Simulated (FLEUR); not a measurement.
**HfCo: cost and accuracy of the functional**

How far do the magnetic results of HfCo hang on the functional?

Calculated with FLEUR MaX-R8.1; several functionals; all-electron FLAPW, Dirac cores, scalar-relativistic bands.

**1. Set-up**

The structure is cubic, space group Pm-3m (No. 221). Conventional cell: a = 3.164 Å, b = 3.164 Å, c = 3.164 Å, α = 90.00°, β = 90.00°, γ = 90.00°. Nearest to Hf lie 8 Co at 2.74 Å. Nearest to Co lie 8 Hf at 2.74 Å. Farther neighbours are not listed.

Coordinates:

```xyz
2
Lattice="3.1640 0.0000 0.0000 0.0000 3.1640 0.0000 0.0000 0.0000 3.1640" Properties=species:S:1:pos:R:3 pbc="T T T"
Hf    1.5820    1.5820    1.5820
Co    0.0000    0.0000    0.0000
```

**2. Set 1 (LDA (VWN)), start ferro +**

Each set takes another functional on the same cell and mesh.

inpgen writes inp.xml from crystal.txt; cutoffs, mixing, functional, smearing and local orbitals are then set in the file. The k list default-1 (kpts.xml, not shown) is a Γ-centred 8×8×8 mesh; where the ranks do not divide the number of points, some are split in two of half the weight.

inp.xml

```
<?xml version="1.0" encoding="UTF-8" standalone="no"?>
<fleurInput fleurInputVersion="0.39">
   <comment>
      HfCo
   </comment>
   <calculationSetup>
      <cutoffs Kmax="3.6" Gmax="10.8" GmaxXC="10.8" numbands="0"/>
      <scfLoop itmax="90" minDistance="0.00002" maxIterBroyd="15" imix="Anderson" alpha="0.05" precondParam="0.0" spinf="2.0" sdNocoIR="T"/>
      <coreElectrons ctail="T" frcor="F" kcrel="0" coretail_lmax="0"/>
      <xcFunctional name="vwn" relativisticCorrections="F"/>
      <magnetism jspins="2"/>
      <soc l_soc="F" theta="0.0" phi="0.0" spav="F"/>
      <expertModes spex="0" secvar="F"/>
      <geometryOptimization l_f="F" forcealpha="1.0" forcemix="BFGS" epsdisp="0.00001" epsforce="0.00001"/>
      <ldaU l_linMix="F" mixParam="0.05" spinf="1.0"/>
   </calculationSetup>
   <cell>
      <bzIntegration valenceElectrons="43.0" mode="hist" fermiSmearingEnergy="0.00183747">
         <kPointListSelection listName="default-1"/>
         <xi:include xmlns:xi="http://www.w3.org/2001/XInclude" href="kpts.xml"> </xi:include>
      </bzIntegration>
      <xi:include xmlns:xi="http://www.w3.org/2001/XInclude" href="sym.xml"> </xi:include>
      <bulkLattice scale="1.0">
         <bravaisMatrix>
            <row-1>    5.9790934582343995     0.0000000000000000     0.0000000000000000</row-1>
            <row-2>    0.0000000000000000     5.9790934582343995     0.0000000000000000</row-2>
            <row-3>    0.0000000000000000     0.0000000000000000     5.9790934582343995</row-3>
         </bravaisMatrix>
      </bulkLattice>
   </cell>
   <atomSpecies>
      <species name="Hafnium (Hf)" element="Hf" atomicNumber="72">
         <mtSphere radius="2.52" gridPoints="833" logIncrement="0.016"/>
         <atomicCutoffs lmax="10" lnonsphr="8"/>
         <electronConfig flipSpins="F">
            <coreConfig>(1s1/2) (2s1/2) (2p1/2) (2p3/2) (3s1/2) (3p1/2) (3p3/2) (4s1/2) (3d3/2) (3d5/2) (4p1/2) (4p3/2) (4d3/2) (4d5/2)</coreConfig>
            <valenceConfig>(5s1/2) (5p1/2) (5p3/2) (6s1/2) (4f5/2) (4f7/2) (5d3/2) (5d5/2)</valenceConfig>
            <stateOccupation state="(5d3/2)" spinUp="0.400000" spinDown="0.400000"/>
            <stateOccupation state="(5d5/2)" spinUp="0.600000" spinDown="0.600000"/>
         </electronConfig>
         <energyParameters s="6" p="6" d="5" f="5"/>
         <lo type="SCLO" l="0" n="5" eDeriv="0"/>
         <lo type="SCLO" l="1" n="5" eDeriv="0"/>
         <lo type="SCLO" l="3" n="4" eDeriv="0"/>
      </species>
      <species name="Cobalt (Co2.000" element="Co" atomicNumber="27">
         <mtSphere radius="2.52" gridPoints="833" logIncrement="0.015"/>
         <atomicCutoffs lmax="10" lnonsphr="8"/>
         <electronConfig flipSpins="F">
            <coreConfig>(1s1/2) (2s1/2) (2p1/2) (2p3/2)</coreConfig>
            <valenceConfig>(3s1/2) (3p1/2) (3p3/2) (4s1/2) (3d3/2) (3d5/2)</valenceConfig>
            <stateOccupation state="(3d3/2)" spinUp="1.5" spinDown="1.3"/>
            <stateOccupation state="(3d5/2)" spinUp="3.0" spinDown="1.2"/>
         </electronConfig>
         <energyParameters s="4" p="4" d="3" f="4"/>
         <lo type="SCLO" l="0" n="3" eDeriv="0"/>
         <lo type="SCLO" l="1" n="3" eDeriv="0"/>
      </species>
   </atomSpecies>
   <atomGroups>
      <atomGroup species="Hafnium (Hf)">
         <relPos label="                   1">1.000/2.000 1.000/2.000 1.000/2.000</relPos>
         <force calculate="T" relaxXYZ="TTT"/>
      </atomGroup>
      <atomGroup species="Cobalt (Co2.000">
         <relPos label="                   2">.0000000000 .0000000000 .0000000000</relPos>
         <force calculate="T" relaxXYZ="TTT"/>
      </atomGroup>
   </atomGroups>
   <output dos="F" band="F" slice="F">
      <bandDOS minEnergy="-.5*Htr" maxEnergy="0.5*Htr" sigma="0.015" storeEVData="T"/>
      <plotting iplot="0" polar="F">
         <plot TwoD="T" vec1="  1.0  0.0  0.0" vec2="  0.0  1.0  0.0" vec3="  0.0  0.0  1.0" zero="  0.0  0.0  0.0" file="plot"/>
      </plotting>
      <moessbauerParams electricFieldGradient="F" isomerShift="F" coreHyperfine="F" valenceHyperfine="F"/>
   </output>
</fleurInput>
```

crystal.txt

```
HfCo
&input film=F cartesian=F /
3.16400000000  0.00000000000  0.00000000000
0.00000000000  3.16400000000  0.00000000000
0.00000000000  0.00000000000  3.16400000000
1.8897261246
1.0 1.0 1.0

2
72 0.50000000000  0.50000000000  0.50000000000
27 0.00000000000  0.00000000000  0.00000000000 : 2.000

&kpt div1=8 div2=8 div3=8 gamma=T /
```

On the command line:

```bash
OMP_NUM_THREADS=1 inpgen -f crystal.txt > inpgen.log  # inp.xml is then edited as shown
OMP_NUM_THREADS=1 mpirun -n 4 fleur_MPI > fleur.log
```

The program printed:

```text
Welcome to FLEUR        (www.flapw.de)
      MaX-Release 8.1          (www.max-centre.eu)

 ========== k-point set info ==========
 Selected k-point list: default-1
 k-point list type: mesh
 0 x 0 x 0
 Number of k points: 36

 [... set-up left out ...]
 Iteration:     1   Distance:      29.98003766 me/bohr^3
 Iteration:     2   Distance:      22.47604856 me/bohr^3
 Iteration:     3   Distance:      17.62619648 me/bohr^3
 Iteration:     4   Distance:      14.44822481 me/bohr^3
 Iteration:     5   Distance:       7.11427253 me/bohr^3
 Iteration:     6   Distance:       9.76280779 me/bohr^3
 Iteration:     7   Distance:       9.19871420 me/bohr^3
 Iteration:     8   Distance:       7.07471411 me/bohr^3
[... lines left out ...]
[... 70 iterations left out ...]
[... lines left out ...]
 Iteration:    85   Distance:       1.21048976 me/bohr^3
 Iteration:    86   Distance:       1.22893086 me/bohr^3
 Iteration:    87   Distance:       1.11041057 me/bohr^3
 Iteration:    88   Distance:       1.11520213 me/bohr^3
 Iteration:    89   Distance:       1.29909717 me/bohr^3
 Iteration:    90   Distance:       1.18978282 me/bohr^3

 ********************************************************************
 Run finished successfully
 Stop message:
   all done
 ********************************************************************

--- out.xml (last complete iteration) ---
<iteration numberForCurrentRun="   90" overallNumber="   90">
         [... left out ...]
         <bandgap value="0.0003355417" units="eV"/>
         <sumValenceSingleParticleEnergies value="-21.1607820171" units="Htr"/>
         <FermiEnergy value="0.3934911232" units="Htr"/>
         [... left out ...]
         <magneticMomentsInMTSpheres units="muBohr">
            <globalMagMoment atomType="1" vec="0.00000   0.00000  -0.03206"/>
            <globalMagMoment atomType="2" vec="0.00000   0.00000   0.66181"/>
         </magneticMomentsInMTSpheres>
         [... left out ...]
         <totalEnergy value="   -16480.0338706703" units="Htr">
            <sumOfEigenvalues value="   -10021.0081044749">
               <coreElectrons value="-9999.8473224578"/>
               <valenceElectrons value="-21.1607820171"/>
            </sumOfEigenvalues>
         [... left out ...]
            <freeEnergy value="-16480.0347610653"/>
            <extrapolationTo0K value="-16480.0343158678"/>
         </totalEnergy>
         <densityConvergence units="me/bohr^3">
            <chargeDensity spin="1" distance="0.6328421917"/>
            <chargeDensity spin="2" distance="0.5575629261"/>
            <overallChargeDensity distance="0.0845467984"/>
            <spinDensity distance="1.1897828168"/>
         </densityConvergence>
      </iteration>
```

Run time: 35 s. Hardware: 4 MPI ranks of Intel Xeon 6975P-C (Granite Rapids), shared host; peak memory 0.24 GiB.

The run stopped without converging, so none of its numbers is a property of the system.

After 90 cycles the density distance stands at 1.2 me/bohr³, above the threshold of 2e-05.

**3. Set 1 (LDA (VWN)), start antiferro q=(0,1/2,1/2) +-**

The second start gives the energy difference between the two end states, the quantity that is followed from set to set. Its q is in fractions of the primitive cell's reciprocal vectors.

The k list default-1 (kpts.xml, not shown) is a Γ-centred 8×4×8 mesh.

inp.xml, as its differences from that of step 2:

```diff
@@ -17,3 +17,3 @@
    <cell>
-      <bzIntegration valenceElectrons="43.0" mode="hist" fermiSmearingEnergy="0.00183747">
+      <bzIntegration valenceElectrons="86.0" mode="hist" fermiSmearingEnergy="0.00183747">
          <kPointListSelection listName="default-1"/>
@@ -25,4 +25,4 @@
             <row-1>    5.9790934582343995     0.0000000000000000     0.0000000000000000</row-1>
-            <row-2>    0.0000000000000000     5.9790934582343995     0.0000000000000000</row-2>
-            <row-3>    0.0000000000000000     0.0000000000000000     5.9790934582343995</row-3>
+            <row-2>    0.0000000000000000    11.9581869164687991     0.0000000000000000</row-2>
+            <row-3>    0.0000000000000000     5.9790934582343995     5.9790934582343995</row-3>
          </bravaisMatrix>
@@ -58,2 +58,15 @@
       </species>
+      <species name="Cobalt (Co-2.000" element="Co" atomicNumber="27">
+         <mtSphere radius="2.52" gridPoints="833" logIncrement="0.015"/>
+         <atomicCutoffs lmax="10" lnonsphr="8"/>
+         <electronConfig flipSpins="F">
+            <coreConfig>(1s1/2) (2s1/2) (2p1/2) (2p3/2)</coreConfig>
+            <valenceConfig>(3s1/2) (3p1/2) (3p3/2) (4s1/2) (3d3/2) (3d5/2)</valenceConfig>
+            <stateOccupation state="(3d3/2)" spinUp="1.3" spinDown="1.5"/>
+            <stateOccupation state="(3d5/2)" spinUp="1.2" spinDown="3.0"/>
+         </electronConfig>
+         <energyParameters s="4" p="4" d="3" f="4"/>
+         <lo type="SCLO" l="0" n="3" eDeriv="0"/>
+         <lo type="SCLO" l="1" n="3" eDeriv="0"/>
+      </species>
    </atomSpecies>
@@ -61,3 +74,4 @@
       <atomGroup species="Hafnium (Hf)">
-         <relPos label="                   1">1.000/2.000 1.000/2.000 1.000/2.000</relPos>
+         <relPos label="                   1">1.000/2.000 .0000000000 1.000/2.000</relPos>
+         <relPos label="                   2">1.000/2.000 1.000/2.000 1.000/2.000</relPos>
          <force calculate="T" relaxXYZ="TTT"/>
@@ -65,3 +79,7 @@
       <atomGroup species="Cobalt (Co2.000">
-         <relPos label="                   2">.0000000000 .0000000000 .0000000000</relPos>
+         <relPos label="                   3">.0000000000 .0000000000 .0000000000</relPos>
+         <force calculate="T" relaxXYZ="TTT"/>
+      </atomGroup>
+      <atomGroup species="Cobalt (Co-2.000">
+         <relPos label="                   4">.0000000000 1.000/2.000 .0000000000</relPos>
          <force calculate="T" relaxXYZ="TTT"/>
```

crystal.txt

```
HfCo
&input film=F cartesian=F /
3.16400000000  0.00000000000  0.00000000000
0.00000000000  6.32800000000  0.00000000000
0.00000000000  3.16400000000  3.16400000000
1.8897261246
1.0 1.0 1.0

4
72 0.50000000000  0.00000000000  0.50000000000
72 0.50000000000  0.50000000000  0.50000000000
27 0.00000000000  0.00000000000  0.00000000000 : 2.000
27 0.00000000000  0.50000000000  0.00000000000 : -2.000

&kpt div1=8 div2=4 div3=8 gamma=T /
```

The program printed:

```text
[banner, memory and clock lines left out]
Welcome to FLEUR        (www.flapw.de)
      MaX-Release 8.1          (www.max-centre.eu)

 ========== k-point set info ==========
 Selected k-point list: default-1
 k-point list type: mesh
 0 x 0 x 0
 Number of k points: 68

 [... set-up left out ...]
 Iteration:     1   Distance:      30.10034209 me/bohr^3
 Iteration:     2   Distance:      23.81032663 me/bohr^3
 Iteration:     3   Distance:      17.43744513 me/bohr^3
 Iteration:     4   Distance:      25.86375031 me/bohr^3
 Iteration:     5   Distance:      10.00623715 me/bohr^3
 Iteration:     6   Distance:       9.00624161 me/bohr^3
 Iteration:     7   Distance:      16.05486573 me/bohr^3
 Iteration:     8   Distance:      17.06972052 me/bohr^3
[... lines left out ...]
[... 30 iterations left out ...]
[... lines left out ...]
 Iteration:    45   Distance:       0.00009185 me/bohr^3
 Iteration:    46   Distance:       0.00008102 me/bohr^3
 Iteration:    47   Distance:       0.00007807 me/bohr^3
 Iteration:    48   Distance:       0.00006237 me/bohr^3
 Iteration:    49   Distance:       0.00003741 me/bohr^3
 Iteration:    50   Distance:       0.00001257 me/bohr^3

 ********************************************************************
 Run finished successfully
 Stop message:
   all done
 ********************************************************************

--- out.xml (last complete iteration) ---
<iteration numberForCurrentRun="   50" overallNumber="   50">
         [... left out ...]
         <bandgap value="0.0000000035" units="eV"/>
         <sumValenceSingleParticleEnergies value="-42.2958195392" units="Htr"/>
         <FermiEnergy value="0.3963699642" units="Htr"/>
         [... left out ...]
         <magneticMomentsInMTSpheres units="muBohr">
            <globalMagMoment atomType="1" vec="0.00000   0.00000   0.00000"/>
            <globalMagMoment atomType="2" vec="0.00000   0.00000   0.00000"/>
            <globalMagMoment atomType="3" vec="0.00000   0.00000   0.00000"/>
         </magneticMomentsInMTSpheres>
         [... left out ...]
         <totalEnergy value="   -32960.0696556766" units="Htr">
            <sumOfEigenvalues value="   -20042.0455935739">
               <coreElectrons value="-19999.7497740347"/>
               <valenceElectrons value="-42.2958195392"/>
            </sumOfEigenvalues>
         [... left out ...]
            <freeEnergy value="-32960.0710873587"/>
            <extrapolationTo0K value="-32960.0703715176"/>
         </totalEnergy>
         <densityConvergence units="me/bohr^3">
            <chargeDensity spin="1" distance="0.0000057870"/>
            <chargeDensity spin="2" distance="0.0000092768"/>
            <overallChargeDensity distance="0.0000125706"/>
            <spinDensity distance="0.0000090042"/>
         </densityConvergence>
      </iteration>
```

The job ended after 2.1 min (4 MPI ranks; peak memory 0.4 GiB; 8.5 min of CPU time).

The spin moment in the muffin-tin sphere vanishes on all atoms.

Read from the output:

```
free energy                                                       : -896889.2251 eV
program's band gap on this mesh (in a metal only a level spacing) : 3.50e-9 eV
final state                                                       : non-magnetic
```

After 50 cycles the seed has died away: no moment is left.

**4. Set 2 (PBE), start ferro +**

The k list default-1 (kpts.xml, not shown) is a Γ-centred 8×8×8 mesh.

inp.xml, as its differences from that of step 3:

```diff
@@ -9,3 +9,3 @@
       <coreElectrons ctail="T" frcor="F" kcrel="0" coretail_lmax="0"/>
-      <xcFunctional name="vwn" relativisticCorrections="F"/>
+      <xcFunctional name="pbe" relativisticCorrections="F"/>
       <magnetism jspins="2"/>
@@ -17,3 +17,3 @@
    <cell>
-      <bzIntegration valenceElectrons="86.0" mode="hist" fermiSmearingEnergy="0.00183747">
+      <bzIntegration valenceElectrons="43.0" mode="hist" fermiSmearingEnergy="0.00183747">
          <kPointListSelection listName="default-1"/>
@@ -25,4 +25,4 @@
             <row-1>    5.9790934582343995     0.0000000000000000     0.0000000000000000</row-1>
-            <row-2>    0.0000000000000000    11.9581869164687991     0.0000000000000000</row-2>
-            <row-3>    0.0000000000000000     5.9790934582343995     5.9790934582343995</row-3>
+            <row-2>    0.0000000000000000     5.9790934582343995     0.0000000000000000</row-2>
+            <row-3>    0.0000000000000000     0.0000000000000000     5.9790934582343995</row-3>
          </bravaisMatrix>
@@ -58,15 +58,2 @@
       </species>
-      <species name="Cobalt (Co-2.000" element="Co" atomicNumber="27">
-         <mtSphere radius="2.52" gridPoints="833" logIncrement="0.015"/>
-         <atomicCutoffs lmax="10" lnonsphr="8"/>
-         <electronConfig flipSpins="F">
-            <coreConfig>(1s1/2) (2s1/2) (2p1/2) (2p3/2)</coreConfig>
-            <valenceConfig>(3s1/2) (3p1/2) (3p3/2) (4s1/2) (3d3/2) (3d5/2)</valenceConfig>
-            <stateOccupation state="(3d3/2)" spinUp="1.3" spinDown="1.5"/>
-            <stateOccupation state="(3d5/2)" spinUp="1.2" spinDown="3.0"/>
-         </electronConfig>
-         <energyParameters s="4" p="4" d="3" f="4"/>
-         <lo type="SCLO" l="0" n="3" eDeriv="0"/>
-         <lo type="SCLO" l="1" n="3" eDeriv="0"/>
-      </species>
    </atomSpecies>
@@ -74,4 +61,3 @@
       <atomGroup species="Hafnium (Hf)">
-         <relPos label="                   1">1.000/2.000 .0000000000 1.000/2.000</relPos>
-         <relPos label="                   2">1.000/2.000 1.000/2.000 1.000/2.000</relPos>
+         <relPos label="                   1">1.000/2.000 1.000/2.000 1.000/2.000</relPos>
          <force calculate="T" relaxXYZ="TTT"/>
@@ -79,7 +65,3 @@
       <atomGroup species="Cobalt (Co2.000">
-         <relPos label="                   3">.0000000000 .0000000000 .0000000000</relPos>
-         <force calculate="T" relaxXYZ="TTT"/>
-      </atomGroup>
-      <atomGroup species="Cobalt (Co-2.000">
-         <relPos label="                   4">.0000000000 1.000/2.000 .0000000000</relPos>
+         <relPos label="                   2">.0000000000 .0000000000 .0000000000</relPos>
          <force calculate="T" relaxXYZ="TTT"/>
```

crystal.txt

```
HfCo
&input film=F cartesian=F /
3.16400000000  0.00000000000  0.00000000000
0.00000000000  3.16400000000  0.00000000000
0.00000000000  0.00000000000  3.16400000000
1.8897261246
1.0 1.0 1.0

2
72 0.50000000000  0.50000000000  0.50000000000
27 0.00000000000  0.00000000000  0.00000000000 : 2.000

&kpt div1=8 div2=8 div3=8 gamma=T /
```

The program printed:

```text
[banner, memory and clock lines left out]
Welcome to FLEUR        (www.flapw.de)
      MaX-Release 8.1          (www.max-centre.eu)

 ========== k-point set info ==========
 Selected k-point list: default-1
 k-point list type: mesh
 0 x 0 x 0
 Number of k points: 36

 [... set-up left out ...]
 Iteration:     1   Distance:      28.20495245 me/bohr^3
 Iteration:     2   Distance:      21.44162492 me/bohr^3
 Iteration:     3   Distance:      16.90031113 me/bohr^3
 Iteration:     4   Distance:      12.85517355 me/bohr^3
 Iteration:     5   Distance:       6.47363842 me/bohr^3
[...]
<sumOfEigenvalues value="   -10027.7041000833">
               <coreElectrons value="-10006.9193451330"/>
               <valenceElectrons value="-20.7847549504"/>
            </sumOfEigenvalues>
         [... left out ...]
            <freeEnergy value="-16491.3394848511"/>
            <extrapolationTo0K value="-16491.3393144588"/>
         </totalEnergy>
         <densityConvergence units="me/bohr^3">
            <chargeDensity spin="1" distance="0.0000070303"/>
            <chargeDensity spin="2" distance="0.0000128173"/>
            <overallChargeDensity distance="0.0000179978"/>
            <spinDensity distance="0.0000101734"/>
         </densityConvergence>
      </iteration>
```

Wall time 14 s (4 MPI ranks); peak memory 0.27 GiB.

Read from the output:

```yaml
free_energy: -448752.2084 eV
program_s_band_gap_on_this_mesh_in_a_metal_only_a_level_spacing: 0.001640 eV
magnetization: 0.9187 μB
final_state: ferromagnetic, with opposed induced moments
largest_moment: 1.066 μB
```

After 26 cycles the largest moment stands at 1.07 μB.

(Part 1 of 4 ends here.)

[Logs and program files are shortened in this print: banners, set-up blocks, solver, clock and traceback lines can be left out without a mark of their own.]

[Logs are printed without paths, hosts, clocks, repeated set-up lines and the standing remarks that a program may print on its own settings, such as how far it seeks lower states.]

[Hosts, paths, dates, database ids (printed as entryN), source tags and the programs' standing remarks are cut or masked in the printed files.]

[Where a cell is said to come from a database of computed structures, the database is the Materials Project.]
